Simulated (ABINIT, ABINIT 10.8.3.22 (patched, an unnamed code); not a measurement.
# BN (R3m): bands and cutoff in G0W0 with ABINIT

What does each rung of G0W0 on BN (R3m) cost, and what does it buy?

Calculated with ABINIT 10.8.3.22 (patched build); LDA and many-body steps on it, plane waves.

**1. Set-up**

Symmetry: R3m, No. 160, trigonal system. Conventional cell: a = 2.502 Å, b = 2.502 Å, c = 10.119 Å, α = 90.00°, β = 90.00°, γ = 120.00°. Nearest to B lie 3 N at 1.44 Å. N has 3 B at 1.44 Å nearest. Farther neighbours and most contacts between anions are not listed.

Structure file:

```cif
data_structure
_symmetry_space_group_name_H-M 'R3m:H'
_symmetry_Int_Tables_number 160
_cell_length_a 2.5022
_cell_length_b 2.5022
_cell_length_c 10.1188
_cell_angle_alpha 90.000
_cell_angle_beta 90.000
_cell_angle_gamma 120.000
_cell_volume 54.87
loop_
_atom_site_label
_atom_site_type_symbol
_atom_site_symmetry_multiplicity
_atom_site_Wyckoff_symbol
_atom_site_fract_x
_atom_site_fract_y
_atom_site_fract_z
_atom_site_occupancy
B1 B 3 a 0.00000 0.00000 0.00033 1
N1 N 3 a 0.66667 0.33333 0.00057 1
```

The cell and positions are those that the Materials Project relaxed with its own functionals (PBE, PBE+U or r2SCAN), kept fixed. This is not the form that BN usually takes at ambient conditions.

**2. Empty states on the mesh, 6×6×6 mesh, 37 bands**

This step: ABINIT 10.8.3.22 (patched build); DFT, LDA, plane waves, norm-conserving pseudopotentials.

The sums over transitions need many empty states on a uniform mesh; this step solves for them.

run.abi reads:

```
acell 3*1.0 Angstrom
rprim 
  1.251121783212 0.722335498301 3.372934403305
  -1.251121783212 0.722335498301 3.372934403305
  -0.000000000000 -1.444670996678 3.372934403289
ntypat 2
znucl 5 7
natom 2
typat 1 2
xred 
  0.999671200000 0.999671200000 0.999671200000
  0.332761800000 0.332761800000 0.332761800000
pp_dirpath "pseudos"
pseudos "B.upf, N.upf"
ecut 36
ngkpt 6 6 6
nshiftk 1
shiftk 0 0 0
kptopt 1
chksymbreak 0
iscf -2
irdden 1
istwfk *1
nband 37
nbdbuf 4
tolwfr 1e-09
nstep 60
prtvol 0
indata_prefix "in"
outdata_prefix "out"
tmpdata_prefix "tmp"
```

Command:

```
$ abinit run.abi > log
```

Numbers of over 12 decimals in the logs are rounded to 6 here.

Log:

```text
.Version 10.8.3.22 of ABINIT. v10.8.2 released Aug 2026.

 Symmetries : space group R3 m (#160); Bravais hR (rhombohedral)
[... echo of the input left out ...]
== DATASET  1 ==================================================================
-   mpi_nproc: 1, omp_nthreads: -1 (-1 if OMP is not activated)

--- !DatasetInfo
iteration_state: {dtset: 1, }
dimensions: {natom: 2, nkpt: 32, mband: 37, nsppol: 1, nspinor: 1, nspden: 1, mpw: 1289, }
cutoff_energies: {ecut:  36.0, pawecutdg:  -1.0, }
[...]
1.55141    1.61221    1.61221    1.64861    1.70875    1.70875    1.86646    1.94488
   1.94488    2.17092    2.18200    2.18200    2.24248    2.32036    2.32036    2.83445
   2.83445    2.91807    3.03925    3.13722    3.25098
 prteigrs : prtvol=0 or 1, do not print more k-points.

== END DATASET(S) ==============================================================
================================================================================

 -outvars: echo values of variables after computation  --------
            nband          37
             nkpt          32
          spgroup         160
 [... the other variables as echoed above ...]

 Calculation completed.
```

It took 35 s on 1 MPI rank of Arm Neoverse V1, shared host; peak memory 0.08 GiB.

This step gave:

```yaml
gap: 4.132 eV
k_of_the_valence_top: -0.3333, 0.3333, 0
k_of_the_conduction_bottom: 0.5, 0.5, 0
least_direct_gap: 4.588 eV
k_points_computed: 32
lowest_point_of_the_top_converged_band_above_the_valence_top: 68.0565 eV
```

On this mesh the gap is 4.132 eV.

The density comes from a self-consistent run that is not shown.

**3. Screening, 6×6×6 mesh, 12 bands, screening to 62.6 eV**

The RPA dielectric matrix is built and inverted for each q.

This step: RPA screening on LDA, plane waves, norm-conserving pseudopotentials.

Changes to run.abi since step 2:

```diff
@@ -20,10 +20,11 @@
 chksymbreak 0
-iscf -2
-irdden 1
 istwfk *1
-nband 37
-nbdbuf 4
-tolwfr 1e-09
-nstep 60
-prtvol 0
+occopt 1
+irdwfk 1
+optdriver 3
+nband 12
+ecuteps 2.3
+inclvkb 2
+awtr 1
+symchi 1
 indata_prefix "in"
```

Command:

```
$ abinit run.abi > log
```

Log:

```text
.Version 10.8.3.22 of ABINIT. v10.8.2 released Aug 2026.

 Symmetries : space group R3 m (#160); Bravais hR (rhombohedral)
[... echo of the input left out ...]
== DATASET  1 ==================================================================
-   mpi_nproc: 1, omp_nthreads: -1 (-1 if OMP is not activated)

--- !DatasetInfo
iteration_state: {dtset: 1, }
dimensions: {natom: 2, nkpt: 32, mband: 12, nsppol: 1, nspinor: 1, nspden: 1, mpw: 1289, }
cutoff_energies: {ecut:  36.0, pawecutdg:  -1.0, }
electrons: {nelect:   8.00000000E+00, charge:   0.00000000E+00, occopt:   1.00000000E+00, tsmear:   1.00000000E-02, }

 SCREENING: Calculation of the susceptibility and dielectric matrices

 Based on a program developped by R.W. Godby, V. Olevano, G. Onida, and L. Reining.
 Incorporated in ABINIT by V. Olevano, G.-M. Rignanese, and M. Torrent.
.Using double precision arithmetic ; gwpc =  8

[... cell and pseudopotentials left out ...]
--------------------------------------------------------------------------------

 ==== K-mesh for the wavefunctions ====
 Number of points in the irreducible wedge :    32
[... list of points left out ...]
 Together with  6 symmetry operations and time-reversal symmetry
 yields   216 points in the full Brillouin Zone.

 ==== Q-mesh for the screening function ====
 Number of points in the irreducible wedge :    32
[... list of points left out ...]
 Together with  6 symmetry operations and time-reversal symmetry
 yields   216 points in the full Brillouin Zone.

 setmesh: FFT mesh size selected  =    24x   24x   24
          total number of points  =        13824

 vcoul_init : cutoff-mode = AUXILIARY_FUNCTION
 q-points for optical limit:   1
     1)      0.000010    0.000020    0.000030

- screening: taking advantage of time-reversal symmetry
- Maximum band index for partially occupied states nbvw = 4
- Remaining bands to be divided among processors   nbcw = 8
- Number of bands treated by each node ~8

 Number of electrons calculated from density =    8.0000; Expected =    8.0000
 average of density, n =  0.064818
 r_s =    1.5443
 omega_plasma =   24.5586 [eV]

 calculating chi0 at frequencies [eV] :
  1    0.000000E+00    0.000000E+00
  2    0.000000E+00    2.455859E+01

--------------------------------------------------------------------------------
  q-point number  1        q = ( 0.000000, 0.000000, 0.000000) [r.l.u.]
--------------------------------------------------------------------------------
[... chi0 elements left out ...]
 For q-point:  0.000010 0.000020 0.000030
  dielectric constant =   3.8896
  dielectric constant without local fields =   4.1632

  Average fulfillment of the sum rule on Im[epsilon] for q-point    1 :     24.83  [%]
[... wings left out ...]
  q-point number  2        q = ( 0.166667, 0.000000, 0.000000) [r.l.u.]
--------------------------------------------------------------------------------
[... chi0 elements left out ...]
  Average fulfillment of the sum rule on Im[epsilon] for q-point    2 :     67.86  [%]

 [... 30 further q-points ...]
```

It took 24 s on 1 MPI rank; peak memory 0.2 GiB.

Numbers from this step:

```yaml
eps_infinity_with_local_fields_on_this_mesh_along_the_program_s_q_direction: 3.890
the_same_without_local_fields: 4.163
plasma_frequency: 24.56 eV
plane_waves_in_the_screening_matrix: 23
```

Local fields lower ε∞ by 7 %.

**4. 12 bands, 62.6 eV**

The self-energy is evaluated for the states that the input lists, and the levels follow from it, in one-shot runs by the linearised quasiparticle equation.

This step: G0W0 on LDA, plane waves, norm-conserving pseudopotentials.

Changes to run.abi since step 3:

```diff
@@ -23,8 +23,19 @@
 irdwfk 1
-optdriver 3
+optdriver 4
 nband 12
+gwcalctyp 0
+ecutsigx 36
+symsigma 1
+nkptgw 3
+kptgw 
+  -0.3333333333 0.3333333333 0.0000000000
+  0.5000000000 0.5000000000 0.0000000000
+  0.0000000000 0.0000000000 0.0000000000
+bdgw 
+  3 6
+  3 6
+  3 7
 ecuteps 2.3
-inclvkb 2
-awtr 1
-symchi 1
+irdscr 1
+ppmodel 1
 indata_prefix "in"
```

Command:

```
$ abinit run.abi > log
```

Log:

```text
.Version 10.8.3.22 of ABINIT. v10.8.2 released Aug 2026.

 Symmetries : space group R3 m (#160); Bravais hR (rhombohedral)
[... echo of the input left out ...]
== DATASET  1 ==================================================================
-   mpi_nproc: 1, omp_nthreads: -1 (-1 if OMP is not activated)

--- !DatasetInfo
iteration_state: {dtset: 1, }
dimensions: {natom: 2, nkpt: 32, mband: 12, nsppol: 1, nspinor: 1, nspden: 1, mpw: 1289, }
cutoff_energies: {ecut:  36.0, pawecutdg:  -1.0, }
electrons: {nelect:   8.00000000E+00, charge:   0.00000000E+00, occopt:   1.00000000E+00, tsmear:   1.00000000E-02, }

 SIGMA: Calculation of the GW corrections

 Based on a program developped by R.W. Godby, V. Olevano, G. Onida, and L. Reining.
 Incorporated in ABINIT by V. Olevano, G.-M. Rignanese, and M. Torrent.
.Using double precision arithmetic ; gwpc =  8

[... cell and pseudopotentials left out ...]
--------------------------------------------------------------------------------

 ==== K-mesh for the wavefunctions ====
 Number of points in the irreducible wedge :    32
[... list of points left out ...]
 Together with  6 symmetry operations and time-reversal symmetry
 yields   216 points in the full Brillouin Zone.

 ==== Q-mesh for screening function ====
 Number of points in the irreducible wedge :    32
[... list of points left out ...]
 Together with  6 symmetry operations and time-reversal symmetry
 yields   216 points in the full Brillouin Zone.

 vcoul_init : cutoff-mode = AUXILIARY_FUNCTION
 q-points for optical limit:   1
     1)      0.000010    0.000020    0.000030
 setmesh: FFT mesh size selected  =    40x   40x   40
          total number of points  =        64000

 Number of electrons calculated from density =    8.0000; Expected =    8.0000
 average of density, n =  0.064818
 r_s =    1.5443
 omega_plasma =   24.5586 [eV]

 === KS Band Gaps ===
  >>>> For spin  1
   Minimum direct gap =   4.5877 [eV], located at k-point      :  -0.3333  0.3333  0.0000
   Fundamental gap    =   4.1319 [eV], Top of valence bands at :  -0.3333  0.3333  0.0000
                                       Bottom of conduction at :   0.5000  0.5000  0.0000
 SIGMA fundamental parameters:
 PLASMON POLE MODEL  1
 number of plane-waves for SigmaX                 1259
 number of plane-waves for SigmaC and W             23
 number of plane-waves for wavefunctions          1259
 number of bands                                    12
 number of independent spin polarizations            1
 number of spinorial components                      1
 number of k-points in IBZ                          32
 number of q-points in IBZ                          32
 number of symmetry operations                       6
 number of k-points in BZ                          216
 number of q-points in BZ                          216
 number of frequencies for dSigma/dE                 9
 frequency step for dSigma/dE [eV]                0.25
 number of omega for Sigma on real axis              0
 max omega for Sigma on real axis  [eV]           0.00
 zcut for avoiding poles [eV]                     0.10

 EPSILON^-1 parameters (SCR file):
 dimension of the eps^-1 matrix on file             23
 dimension of the eps^-1 matrix used                23
 number of plane-waves for wavefunctions          1259
 number of bands                                    12
 number of q-points in IBZ                          32
 number of frequencies                               2
 number of real frequencies                          1
 number of imag frequencies                          1

 matrix elements of self-energy operator (all in [eV])

 Perturbative Calculation

--- !SelfEnergy_ee
iteration_state: {dtset: 1, }
kpoint     : [  -0.333,    0.333,    0.000, ]
spin       : 1
KS_gap     :    4.588
QP_gap     :    6.477
Delta_QP_KS:    1.890
data: !SigmaeeData |
     Band     E0 <VxcDFT>   SigX SigC(E0)      Z dSigC/dE  Sig(E)    E-E0       E
        3  -4.648 -15.963 -22.788   5.285   0.779  -0.284 -17.162  -1.199  -5.847
        4   2.395 -16.410 -19.886   3.307   0.811  -0.233 -16.547  -0.138   2.257
        5   6.983 -11.164  -5.695  -3.368   0.834  -0.199  -9.412   1.752   8.735
        6  14.468  -9.591  -3.736  -3.717   0.840  -0.190  -7.794   1.796  16.265

--- !SelfEnergy_ee
iteration_state: {dtset: 1, }
kpoint     : [   0.500,    0.500,    0.000, ]
spin       : 1
KS_gap     :    5.326
QP_gap     :    7.322
Delta_QP_KS:    1.996
data: !SigmaeeData |
     Band     E0 <VxcDFT>   SigX SigC(E0)      Z dSigC/dE  Sig(E)    E-E0       E
        3  -1.762 -17.243 -22.808   4.759   0.799  -0.252 -17.887  -0.644  -2.406
        4   1.201 -15.176 -19.036   3.402   0.808  -0.237 -15.547  -0.371   0.830
[...]
--- !SelfEnergy_ee
iteration_state: {dtset: 1, }
kpoint     : [   0.000,    0.000,    0.000, ]
spin       : 1
KS_gap     :    6.183
QP_gap     :    7.641
Delta_QP_KS:    1.458
data: !SigmaeeData |
     Band     E0 <VxcDFT>   SigX SigC(E0)      Z dSigC/dE  Sig(E)    E-E0       E
[...]
5   7.279  -8.999  -4.376  -3.338   0.855  -0.170  -7.900   1.099   8.378
        6  14.067 -14.384  -7.395  -3.542   0.839  -0.192 -11.492   2.892  16.959
        7  14.067 -14.384  -7.395  -3.542   0.839  -0.192 -11.492   2.892  16.959

== END DATASET(S) ==============================================================
================================================================================

 -outvars: echo values of variables after computation  --------
           etotal      0.0000000000E+00
            nband          12
             nkpt          32
          spgroup         160
 [... the other variables as echoed above ...]

 Calculation completed.
```

The job ended after 6.2 s (1 MPI rank; peak memory 0.25 GiB).

This step gave:

* G0W0 gap on the points computed: 5.895 eV
* starting gap on the mesh: 4.132 eV
* k of the valence top: -0.3333, 0.3333, 0
* k of the conduction bottom: 0.5, 0.5, 0
* Z at the valence top: 0.811
* Z at the conduction bottom: 0.841
* least direct G0W0 gap on the computed points: 6.478 eV

The gap on the mesh goes from 4.13 eV to 5.89 eV, a correction of +1.76 eV.

**5. Screening, 6×6×6 mesh, 16 bands, screening to 114.3 eV**

This step: RPA screening on LDA, plane waves, norm-conserving pseudopotentials.

Changes to run.abi since step 4:

```diff
@@ -23,19 +23,8 @@
 irdwfk 1
-optdriver 4
-nband 12
-gwcalctyp 0
-ecutsigx 36
-symsigma 1
-nkptgw 3
-kptgw 
-  -0.3333333333 0.3333333333 0.0000000000
-  0.5000000000 0.5000000000 0.0000000000
-  0.0000000000 0.0000000000 0.0000000000
-bdgw 
-  3 6
-  3 6
-  3 7
-ecuteps 2.3
-irdscr 1
-ppmodel 1
+optdriver 3
+nband 16
+ecuteps 4.2
+inclvkb 2
+awtr 1
+symchi 1
 indata_prefix "in"
```

Command:

```
$ abinit run.abi > log
```

Log:

```text
.Version 10.8.3.22 of ABINIT. v10.8.2 released Aug 2026.

 Symmetries : space group R3 m (#160); Bravais hR (rhombohedral)
[... echo of the input left out ...]
== DATASET  1 ==================================================================
-   mpi_nproc: 1, omp_nthreads: -1 (-1 if OMP is not activated)

--- !DatasetInfo
iteration_state: {dtset: 1, }
dimensions: {natom: 2, nkpt: 32, mband: 16, nsppol: 1, nspinor: 1, nspden: 1, mpw: 1289, }
cutoff_energies: {ecut:  36.0, pawecutdg:  -1.0, }
electrons: {nelect:   8.00000000E+00, charge:   0.00000000E+00, occopt:   1.00000000E+00, tsmear:   1.00000000E-02, }

 SCREENING: Calculation of the susceptibility and dielectric matrices

 Based on a program developped by R.W. Godby, V. Olevano, G. Onida, and L. Reining.
 Incorporated in ABINIT by V. Olevano, G.-M. Rignanese, and M. Torrent.
.Using double precision arithmetic ; gwpc =  8

[... cell and pseudopotentials left out ...]
--------------------------------------------------------------------------------

 ==== K-mesh for the wavefunctions ====
 Number of points in the irreducible wedge :    32
[... list of points left out ...]
 Together with  6 symmetry operations and time-reversal symmetry
 yields   216 points in the full Brillouin Zone.

 ==== Q-mesh for the screening function ====
 Number of points in the irreducible wedge :    32
[... list of points left out ...]
 Together with  6 symmetry operations and time-reversal symmetry
 yields   216 points in the full Brillouin Zone.

 setmesh: FFT mesh size selected  =    25x   25x   25
          total number of points  =        15625

 vcoul_init : cutoff-mode = AUXILIARY_FUNCTION
 q-points for optical limit:   1
     1)      0.000010    0.000020    0.000030

- screening: taking advantage of time-reversal symmetry
- Maximum band index for partially occupied states nbvw = 4
- Remaining bands to be divided among processors   nbcw = 12
- Number of bands treated by each node ~12

 Number of electrons calculated from density =    8.0000; Expected =    8.0000
 average of density, n =  0.064818
 r_s =    1.5443
 omega_plasma =   24.5586 [eV]

 calculating chi0 at frequencies [eV] :
  1    0.000000E+00    0.000000E+00
  2    0.000000E+00    2.455859E+01

--------------------------------------------------------------------------------
  q-point number  1        q = ( 0.000000, 0.000000, 0.000000) [r.l.u.]
--------------------------------------------------------------------------------
[... chi0 elements left out ...]
 For q-point:  0.000010 0.000020 0.000030
  dielectric constant =   3.8726
  dielectric constant without local fields =   4.2028

  Average fulfillment of the sum rule on Im[epsilon] for q-point    1 :     34.86  [%]
[... wings left out ...]
  q-point number  2        q = ( 0.166667, 0.000000, 0.000000) [r.l.u.]
--------------------------------------------------------------------------------
[... chi0 elements left out ...]
  Average fulfillment of the sum rule on Im[epsilon] for q-point    2 :     73.99  [%]

 [... 30 further q-points ...]
```

The job ended after 41 s (1 MPI rank; peak memory 0.2 GiB).

This step gave:

```
ε∞ with local fields, on this mesh, along the program's q direction : 3.873
the same without local fields                                       : 4.203
plasma frequency                                                    : 24.56 eV
plane waves in the screening matrix                                 : 53
```

[end of part 1 of 2]

[Paths, hosts, dates, memory and timing lines, banners, echoed tables and standing remarks are left out of the program output.]

[Logs are printed without paths, hosts, clocks, repeated set-up lines and the standing remarks that a program may print on its own settings, such as how far it seeks lower states.]

[Runs of the session that timed out or met a known fault of the program may be left out.]

[Hosts, paths, dates, database ids (printed as entryN), source tags and the programs' standing remarks are cut or masked in the printed files.]

[G0W0 gaps are taken among the corrected bands and points alone; a level outside them can change the order at an edge.]

[Where the unnamed code stands beside ABINIT at settings called matched, ABINIT's density can come from a denser mesh and the files from another edition; pairs whose starting gaps differed by over 0.03 eV were left out, so agreement reads better than it is.]
